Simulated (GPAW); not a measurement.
The Se K edge of atom 3 in ZnCdTeSe (R3m), with 3 Zn at 2.61 Å and 1 Cd at 2.67 Å (tetrahedral, site symmetry 3m), was computed in 2 ways: excited-electron core hole (neutral cell) and no core hole. Program and functional: GPAW, LDA, Gaussian full width 2.33 eV up to 4 eV, rising linearly to 3.5 eV at 25 eV; cells of 4 and 12 atoms (the run without a hole in the smaller).

Each run is counted from its own lowest empty level or Fermi level and scaled to a mean of 1 over its first 20 eV.

```tsv
E (eV)	run 1	run 2
-2.0	0.03	0.00
-1.5	0.09	0.01
-1.0	0.22	0.03
-0.5	0.46	0.09
0.0	0.78	0.20
0.5	1.11	0.39
1.0	1.35	0.65
1.5	1.43	0.95
2.0	1.39	1.21
2.5	1.32	1.37
3.0	1.29	1.41
3.5	1.32	1.39
4.0	1.35	1.36
4.5	1.35	1.37
5.0	1.31	1.40
5.5	1.25	1.44
6.0	1.18	1.44
6.5	1.10	1.43
7.0	0.98	1.39
7.5	0.85	1.32
8.0	0.73	1.22
8.5	0.67	1.08
9.0	0.65	0.93
9.5	0.69	0.81
10.0	0.73	0.74
10.5	0.78	0.72
11.0	0.81	0.74
11.5	0.85	0.76
12.0	0.88	0.78
12.5	0.91	0.79
13.0	0.93	0.81
13.5	0.93	0.84
14.0	0.91	0.88
14.5	0.89	0.91
15.0	0.87	0.91
15.5	0.87	0.89
16.0	0.88	0.86
16.5	0.90	0.84
17.0	0.93	0.83
17.5	0.94	0.85
18.0	0.95	0.87
18.5	0.94	0.89
19.0	0.93	0.90
19.5	0.92	0.90
20.0	0.91	0.89
20.5	0.90	0.87
21.0	0.89	0.86
21.5	0.87	0.86
22.0	0.84	0.85
22.5	0.82	0.85
23.0	0.81	0.83
23.5	0.80	0.81
24.0	0.82	0.78
24.5	0.84	0.74
25.0	0.88	0.72
25.5	0.92	0.72
26.0	0.96	0.75
26.5	1.00	0.79
27.0	1.02	0.85
27.5	1.04	0.90
28.0	1.04	0.94
28.5	1.03	0.96
29.0	1.02	0.97
29.5	1.01	0.95
30.0	0.99	0.94
30.5	0.96	0.93
31.0	0.94	0.92
31.5	0.92	0.92
32.0	0.91	0.93
```

**Question.** Which run is which?

Run 1: excited-electron core hole (neutral cell) (area from −2 to 6 eV 8.3, main maxima 1.6 eV (1.43), 4.2 eV (1.35), 18.0 eV (0.95) and 28.0 eV (1.04)). Run 2: no core hole (area from −2 to 6 eV 7.0, main maxima 3.0 eV (1.41), 5.8 eV (1.44), 14.8 eV (0.91) and 28.8 eV (0.97)). With each curve scaled to its own mean, the area from −2 to 6 eV with the hole is 8.3 against 7.0, and the centre of weight from −1 to 20 eV moves by -0.4 eV: the hole pulls the absorber's empty states down.

Run times and hardware (GPAW, LDA, ZnCdTeSe, cutoff 430 eV), all on 4 MPI ranks of Arm Neoverse V2, shared host:

| run | atoms | k-mesh | spectrum's k-mesh | empty bands | core hole | wall time |
| --- | --- | --- | --- | --- | --- | --- |
| SCF | 4 | 7×7×7 | – | – | – | 72 s |
| core-level spectrum | 4 | 9×9×9 | 7×7×7 | 74 | – | 6.1 min |
| core-level spectrum | 12 | 4×4×4 | 4×4×4 | 215 | XCH | 13 min |

[Banner, clock and machine lines of the logs are left out without a mark of their own.]

[Logs are printed without paths, hosts, clocks, repeated set-up lines and the standing remarks that a program may print on its own settings, such as how far it seeks lower states.]

[Hosts, paths, dates, database ids (printed as entryN), source tags and the programs' standing remarks are cut or masked in the printed files.]

[Lists of maxima count a maximum above −3 eV only where it reaches 4 % of the highest in the window and stands out from its surroundings by 2 % of it (1.5 % where it reaches 55 %); shoulders and weaker maxima are passed over, and of the rest the first, up to two pre-edge ones and the few strongest are named.]
